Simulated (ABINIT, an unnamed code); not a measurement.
# Mg3Sb2 (P-3m1): zone-centre phonons, part 3 of 3

Which modes does Mg3Sb2 (P-3m1) have at the zone centre?

ABINIT 10.8.3; DFT LDA, scalar-relativistic, plane waves, HGH norm-conserving pseudopotentials.

So far. Step 4 (Linear response at Γ): The acoustic modes at Γ come out as far as 0.7 cm⁻¹ from zero, where they should vanish, a small numerical error. Step 5 (Zone-centre analysis): The rule moves no optical mode by more than 0.1 cm⁻¹. The relaxed cell has a = 4.489, c = 7.103 Å (conventional setting).

The database entry behind the starting cell differs from later determinations by our own check (about 0.5 % long), so it need not match the best structure at ambient conditions.

## Step 6: Sum rules set otherwise (asr 0)

Without the rule the raw error of the acoustic modes shows.

The input, anaddb.abi:

```
ddb_filepath "gamma_DDB"
output_file "anaddb.abo"
outdata_prefix "anaddb"
asr 0
chneut 0
enunit 2
eivec 1
nph1l 1
qph1l 0.0 0.0 0.0 1.0
```

The input, mrgddb.in:

```
gamma_DDB
merged
2
dfpt_gammao_DDB
gso_DDB
```

Launch:

```sh
$ mrgddb < mrgddb.in > mrgddb.log
$ OMP_NUM_THREADS=1 anaddb anaddb.abi > anaddb.log
```

anaddb.abo, the main output file:

```text
[banners, grids, parts of the stress and lines that vanish by symmetry left out]
-outvars_anaddb: echo values of input variables ----------------------

 Miscellaneous information :
      enunit         2
       eivec         1
      chneut         0
 First list of wavevector (reduced coord.) :
       nph1l         1
       qph1l
                     0.00000000E+00  0.00000000E+00  0.00000000E+00    1.000E+00

================================================================================

 read the DDB information and perform some checks

  ==== Info on the Cryst% object ====
 Real(R)+Recip(G) space primitive vectors, cartesian coordinates (Bohr,Bohr^-1):
 R(1)=  8.4831572  0.0000000  0.0000000  G(1)=  0.1178806  0.0680584  0.0000000
 R(2)= -4.2415786  7.3466297  0.0000000  G(2)=  0.0000000  0.1361168  0.0000000
 R(3)=  0.0000000  0.0000000 13.4230053  G(3)=  0.0000000  0.0000000  0.0744990
 Unit cell volume ucvol=  8.3655678E+02 bohr^3
 Angles (23,13,12)=  9.00000000E+01  9.00000000E+01  1.20000000E+02 degrees
 Time-reversal symmetry is present
 Reduced atomic positions [iatom, xred, symbol]:
    1)    0.3333333  0.6666667  0.6324528  Mg
    2)    0.6666667  0.3333333  0.3675472  Mg
    3)    0.0000000  0.0000000  0.0000000  Mg
    4)    0.3333333  0.6666667  0.2260267  Sb
    5)    0.6666667  0.3333333  0.7739733  Sb

 DDB file with 3 blocks has been read.

================================================================================

 Treat the first list of vectors

  Phonon wavevector (reduced coordinates) :  0.00000  0.00000  0.00000
 Phonon energies in Hartree :
  -2.791972E-06  3.248171E-06  3.248173E-06  3.494465E-04  3.494465E-04
   5.410835E-04  5.867168E-04  5.867168E-04  6.682626E-04  9.973844E-04
   1.014483E-03  1.014483E-03  1.101043E-03  1.101043E-03  1.138181E-03
 Phonon energies in meV     :
- -7.597342E-02  8.838722E-02  8.838728E-02  9.508924E+00  9.508924E+00
-  1.472363E+01  1.596538E+01  1.596538E+01  1.818435E+01  2.714021E+01
-  2.760549E+01  2.760549E+01  2.996090E+01  2.996090E+01  3.097147E+01
 Phonon frequencies in cm-1    :
- -6.127670E-01  7.128910E-01  7.128915E-01  7.669465E+01  7.669465E+01
-  1.187541E+02  1.287694E+02  1.287694E+02  1.466667E+02  2.189006E+02
-  2.226533E+02  2.226533E+02  2.416509E+02  2.416509E+02  2.498018E+02
 Phonon frequencies in Thz     :
- -1.837029E-02  2.137194E-02  2.137195E-02  2.299248E+00  2.299248E+00
-  3.560158E+00  3.860411E+00  3.860411E+00  4.396957E+00  6.562474E+00
-  6.674978E+00  6.674978E+00  7.244513E+00  7.244513E+00  7.488868E+00
 Phonon energies in Kelvin  :
- -8.816349E-01  1.025691E+00  1.025692E+00  1.103465E+02  1.103465E+02
-  1.708607E+02  1.852705E+02  1.852705E+02  2.110207E+02  3.149491E+02
-  3.203484E+02  3.203484E+02  3.476818E+02  3.476818E+02  3.594090E+02

 Eigendisplacements
 (will be given, for each mode : in cartesian coordinates
   for each atom the real part of the displacement vector,
   then the imaginary part of the displacement vector - absolute values smaller than 1.0d-7 are set to zero)
  Mode number    1   Energy   -2.791972E-06
 Attention : low frequency mode.
   (Could be unstable or acoustic mode)
;  1  0.00000000E+00  0.00000000E+00  1.31666343E-03
;     0.00000000E+00  0.00000000E+00  0.00000000E+00
;  2  0.00000000E+00  0.00000000E+00  1.31666343E-03
;     0.00000000E+00  0.00000000E+00  0.00000000E+00
;  3  0.00000000E+00  0.00000000E+00  1.31665142E-03
;     0.00000000E+00  0.00000000E+00  0.00000000E+00
;  4  0.00000000E+00  0.00000000E+00  1.31671398E-03
;     0.00000000E+00  0.00000000E+00  0.00000000E+00
;  5  0.00000000E+00  0.00000000E+00  1.31671398E-03
;     0.00000000E+00  0.00000000E+00  0.00000000E+00
  Mode number    2   Energy    3.248171E-06
 Attention : low frequency mode.
   (Could be unstable or acoustic mode)
-  1  0.00000000E+00  1.31671984E-03  0.00000000E+00
-     0.00000000E+00  0.00000000E+00  0.00000000E+00
-  2  0.00000000E+00  1.31671984E-03  0.00000000E+00
-     0.00000000E+00  0.00000000E+00  0.00000000E+00
-  3  0.00000000E+00  1.31669006E-03  0.00000000E+00
-     0.00000000E+00  0.00000000E+00  0.00000000E+00
-  4  0.00000000E+00  1.31669886E-03  0.00000000E+00
-     0.00000000E+00  0.00000000E+00  0.00000000E+00
-  5  0.00000000E+00  1.31669886E-03  0.00000000E+00
-     0.00000000E+00  0.00000000E+00  0.00000000E+00
  Mode number    3   Energy    3.248173E-06
 Attention : low frequency mode.
   (Could be unstable or acoustic mode)
-  1  1.31671984E-03  0.00000000E+00  0.00000000E+00
-     0.00000000E+00  0.00000000E+00  0.00000000E+00
-  2  1.31671984E-03  0.00000000E+00  0.00000000E+00
-     0.00000000E+00  0.00000000E+00  0.00000000E+00
-  3  1.31669006E-03  0.00000000E+00  0.00000000E+00
-     0.00000000E+00  0.00000000E+00  0.00000000E+00
-  4  1.31669886E-03  0.00000000E+00  0.00000000E+00
-     0.00000000E+00  0.00000000E+00  0.00000000E+00
-  5  1.31669886E-03  0.00000000E+00  0.00000000E+00
-     0.00000000E+00  0.00000000E+00  0.00000000E+00
  Mode number    4   Energy    3.494465E-04
-  1  0.00000000E+00  9.61413589E-04  0.00000000E+00
-     0.00000000E+00  0.00000000E+00  0.00000000E+00
-  2  0.00000000E+00 -9.61413589E-04  0.00000000E+00
-     0.00000000E+00  0.00000000E+00  0.00000000E+00
-  3  0.00000000E+00  0.00000000E+00  0.00000000E+00
-     0.00000000E+00  0.00000000E+00  0.00000000E+00
-  4  0.00000000E+00 -1.43816632E-03  0.00000000E+00
-     0.00000000E+00  0.00000000E+00  0.00000000E+00
-  5  0.00000000E+00  1.43816632E-03  0.00000000E+00
-     0.00000000E+00  0.00000000E+00  0.00000000E+00
  Mode number    5   Energy    3.494465E-04
-  1  9.61413589E-04  0.00000000E+00  0.00000000E+00
-     0.00000000E+00  0.00000000E+00  0.00000000E+00
-  2 -9.61413589E-04  0.00000000E+00  0.00000000E+00
-     0.00000000E+00  0.00000000E+00  0.00000000E+00
-  3  0.00000000E+00  0.00000000E+00  0.00000000E+00
-     0.00000000E+00  0.00000000E+00  0.00000000E+00
-  4 -1.43816632E-03  0.00000000E+00  0.00000000E+00
-     0.00000000E+00  0.00000000E+00  0.00000000E+00
-  5  1.43816632E-03  0.00000000E+00  0.00000000E+00
-     0.00000000E+00  0.00000000E+00  0.00000000E+00
  Mode number    6   Energy    5.410835E-04
;  1  0.00000000E+00  0.00000000E+00  4.07638749E-04
;     0.00000000E+00  0.00000000E+00  0.00000000E+00
;  2  0.00000000E+00  0.00000000E+00 -4.07638749E-04
;     0.00000000E+00  0.00000000E+00  0.00000000E+00
;  3  0.00000000E+00  0.00000000E+00  0.00000000E+00
;     0.00000000E+00  0.00000000E+00  0.00000000E+00
;  4  0.00000000E+00  0.00000000E+00  1.48985495E-03
;     0.00000000E+00  0.00000000E+00  0.00000000E+00
;  5  0.00000000E+00  0.00000000E+00 -1.48985495E-03
;     0.00000000E+00  0.00000000E+00  0.00000000E+00
  Mode number    7   Energy    5.867168E-04
-  1  0.00000000E+00 -2.75881349E-04  0.00000000E+00
-     0.00000000E+00  0.00000000E+00  0.00000000E+00
-  2  0.00000000E+00 -2.75881349E-04  0.00000000E+00
-     0.00000000E+00  0.00000000E+00  0.00000000E+00
-  3  0.00000000E+00  4.56214493E-03  0.00000000E+00
-     0.00000000E+00  0.00000000E+00  0.00000000E+00
-  4  0.00000000E+00 -4.00283301E-04  0.00000000E+00
-     0.00000000E+00  0.00000000E+00  0.00000000E+00
-  5  0.00000000E+00 -4.00283301E-04  0.00000000E+00
-     0.00000000E+00  0.00000000E+00  0.00000000E+00
  Mode number    8   Energy    5.867168E-04
-  1  2.75881349E-04  0.00000000E+00  0.00000000E+00
-     0.00000000E+00  0.00000000E+00  0.00000000E+00
-  2  2.75881349E-04  0.00000000E+00  0.00000000E+00
-     0.00000000E+00  0.00000000E+00  0.00000000E+00
-  3 -4.56214493E-03  0.00000000E+00  0.00000000E+00
-     0.00000000E+00  0.00000000E+00  0.00000000E+00
-  4  4.00283301E-04  0.00000000E+00  0.00000000E+00
-     0.00000000E+00  0.00000000E+00  0.00000000E+00
-  5  4.00283301E-04  0.00000000E+00  0.00000000E+00
-     0.00000000E+00  0.00000000E+00  0.00000000E+00
  Mode number    9   Energy    6.682626E-04
;  1  0.00000000E+00  0.00000000E+00  1.54018131E-03
;     0.00000000E+00  0.00000000E+00  0.00000000E+00
;  2  0.00000000E+00  0.00000000E+00  1.54018131E-03
;     0.00000000E+00  0.00000000E+00  0.00000000E+00
;  3  0.00000000E+00  0.00000000E+00  3.64802577E-03
;     0.00000000E+00  0.00000000E+00  0.00000000E+00
;  4  0.00000000E+00  0.00000000E+00 -6.71549750E-04
;     0.00000000E+00  0.00000000E+00  0.00000000E+00
[...]
Mode number   10   Energy    9.973844E-04
[...]
;  4  0.00000000E+00  0.00000000E+00 -1.82130817E-04
;     0.00000000E+00  0.00000000E+00  0.00000000E+00
;  5  0.00000000E+00  0.00000000E+00  1.82130817E-04
;     0.00000000E+00  0.00000000E+00  0.00000000E+00
  Mode number   11   Energy    1.014483E-03
-  1  0.00000000E+00  3.07822493E-03  0.00000000E+00
-     0.00000000E+00  0.00000000E+00  0.00000000E+00
-  2  0.00000000E+00  3.07822493E-03  0.00000000E+00
-     0.00000000E+00  0.00000000E+00  0.00000000E+00
-  3  0.00000000E+00 -1.54342595E-04  0.00000000E+00
-     0.00000000E+00  0.00000000E+00  0.00000000E+00
-  4  0.00000000E+00 -5.99096638E-04  0.00000000E+00
-     0.00000000E+00  0.00000000E+00  0.00000000E+00
-  5  0.00000000E+00 -5.99096638E-04  0.00000000E+00
-     0.00000000E+00  0.00000000E+00  0.00000000E+00
  Mode number   12   Energy    1.014483E-03
-  1  3.07822493E-03  0.00000000E+00  0.00000000E+00
-     0.00000000E+00  0.00000000E+00  0.00000000E+00
-  2  3.07822493E-03  0.00000000E+00  0.00000000E+00
-     0.00000000E+00  0.00000000E+00  0.00000000E+00
-  3 -1.54342595E-04  0.00000000E+00  0.00000000E+00
-     0.00000000E+00  0.00000000E+00  0.00000000E+00
-  4 -5.99096638E-04  0.00000000E+00  0.00000000E+00
-     0.00000000E+00  0.00000000E+00  0.00000000E+00
-  5 -5.99096638E-04  0.00000000E+00  0.00000000E+00
-     0.00000000E+00  0.00000000E+00  0.00000000E+00
  Mode number   13   Energy    1.101043E-03
-  1  0.00000000E+00 -3.21885294E-03  0.00000000E+00
-     0.00000000E+00  0.00000000E+00  0.00000000E+00
-  2  0.00000000E+00  3.21885294E-03  0.00000000E+00
-     0.00000000E+00  0.00000000E+00  0.00000000E+00
-  3  0.00000000E+00  0.00000000E+00  0.00000000E+00
-     0.00000000E+00  0.00000000E+00  0.00000000E+00
-  4  0.00000000E+00 -4.29554461E-04  0.00000000E+00
-     0.00000000E+00  0.00000000E+00  0.00000000E+00
-  5  0.00000000E+00  4.29554461E-04  0.00000000E+00
-     0.00000000E+00  0.00000000E+00  0.00000000E+00
  Mode number   14   Energy    1.101043E-03
-  1  3.21885294E-03  0.00000000E+00  0.00000000E+00
-     0.00000000E+00  0.00000000E+00  0.00000000E+00
-  2 -3.21885294E-03  0.00000000E+00  0.00000000E+00
-     0.00000000E+00  0.00000000E+00  0.00000000E+00
-  3  0.00000000E+00  0.00000000E+00  0.00000000E+00
-     0.00000000E+00  0.00000000E+00  0.00000000E+00
-  4  4.29554461E-04  0.00000000E+00  0.00000000E+00
-     0.00000000E+00  0.00000000E+00  0.00000000E+00
-  5 -4.29554461E-04  0.00000000E+00  0.00000000E+00
-     0.00000000E+00  0.00000000E+00  0.00000000E+00
  Mode number   15   Energy    1.138181E-03
;  1  0.00000000E+00  0.00000000E+00  2.67947183E-03
;     0.00000000E+00  0.00000000E+00  0.00000000E+00
;  2  0.00000000E+00  0.00000000E+00  2.67947183E-03
;     0.00000000E+00  0.00000000E+00  0.00000000E+00
;  3  0.00000000E+00  0.00000000E+00 -2.74390192E-03
;     0.00000000E+00  0.00000000E+00  0.00000000E+00
;  4  0.00000000E+00  0.00000000E+00 -2.61006951E-04
;     0.00000000E+00  0.00000000E+00  0.00000000E+00
;  5  0.00000000E+00  0.00000000E+00 -2.61006951E-04
;     0.00000000E+00  0.00000000E+00  0.00000000E+00

 Analysis of degeneracies and characters (maximum tolerance=1.00E-06 a.u.)
 For each vibration mode, or group of modes if degenerate,
 the characters are given for each symmetry operation (see the list in the log file).
 Symmetry characters of vibration mode #   1
  1.0 -1.0  1.0 -1.0  1.0 -1.0  1.0 -1.0  1.0 -1.0  1.0 -1.0
 Symmetry characters of vibration mode #   2
        degenerate with vibration mode #   3
  2.0 -2.0  0.0  0.0 -1.0  1.0 -0.0  0.0 -1.0  1.0  0.0 -0.0
 Symmetry characters of vibration mode #   4
        degenerate with vibration mode #   5
  2.0  2.0  0.0  0.0 -1.0 -1.0  0.0  0.0 -1.0 -1.0 -0.0 -0.0
 Symmetry characters of vibration mode #   6
  1.0  1.0  1.0  1.0  1.0  1.0  1.0  1.0  1.0  1.0  1.0  1.0
 Symmetry characters of vibration mode #   7
        degenerate with vibration mode #   8
  2.0 -2.0  0.0 -0.0 -1.0  1.0 -0.0  0.0 -1.0  1.0  0.0 -0.0
 Symmetry characters of vibration mode #   9
  1.0 -1.0  1.0 -1.0  1.0 -1.0  1.0 -1.0  1.0 -1.0  1.0 -1.0
 Symmetry characters of vibration mode #  10
  1.0  1.0  1.0  1.0  1.0  1.0  1.0  1.0  1.0  1.0  1.0  1.0
 Symmetry characters of vibration mode #  11
        degenerate with vibration mode #  12
  2.0 -2.0  0.0 -0.0 -1.0  1.0  0.0 -0.0 -1.0  1.0 -0.0  0.0
 Symmetry characters of vibration mode #  13
        degenerate with vibration mode #  14
  2.0  2.0  0.0  0.0 -1.0 -1.0 -0.0 -0.0 -1.0 -1.0  0.0  0.0
 Symmetry characters of vibration mode #  15
  1.0 -1.0  1.0 -1.0  1.0 -1.0  1.0 -1.0  1.0 -1.0  1.0 -1.0
-
```

Zone-centre frequencies as printed; negative means imaginary. Modes:

```tsv
mode	frequency (cm⁻¹)
1	-0.61
2	0.71
3	0.71
4	76.69
5	76.69
6	118.8
7	128.8
8	128.8
9	146.7
10	218.9
11	222.7
12	222.7
13	241.7
14	241.7
15	249.8
```

## Step 7: Summary of results

```yaml
space_group_after_relaxation: P-3m1
volume_per_atom: 24.8 Å³
gap_on_the_k_mesh: 0.262 eV
highest_optical_zone_centre_mode_no_lo_to_term: 249.8 cm⁻¹
lowest_optical_zone_centre_mode: 76.7 cm⁻¹
imaginary_optical_modes_at_the_zone_centre_no_q_mesh_in_this_session: none
```

In words: At the LDA level the optical modes of Mg3Sb2 (P-3m1) at the zone centre run from 77 to 250 cm⁻¹. A gap of 0.26 eV stands on the final mesh although smearing was kept, so ε∞, Born charges and the LO-TO term are missing. These are harmonic frequencies at zero temperature: anharmonic shifts and linewidths and thermal expansion are left out. Spin-orbit coupling is left out, which can matter for the heavy elements here. The HGH files keep few electrons and have no core correction, which is cheap but rough for Mg and Sb.

[Host names and launcher messages were left out of these logs when they were recorded.]

[Logs are printed without paths, hosts, clocks, repeated set-up lines and the standing remarks that a program may print on its own settings, such as how far it seeks lower states.]

[Hosts, paths, dates, database ids (printed as entryN), source tags and the programs' standing remarks are cut or masked in the printed files.]
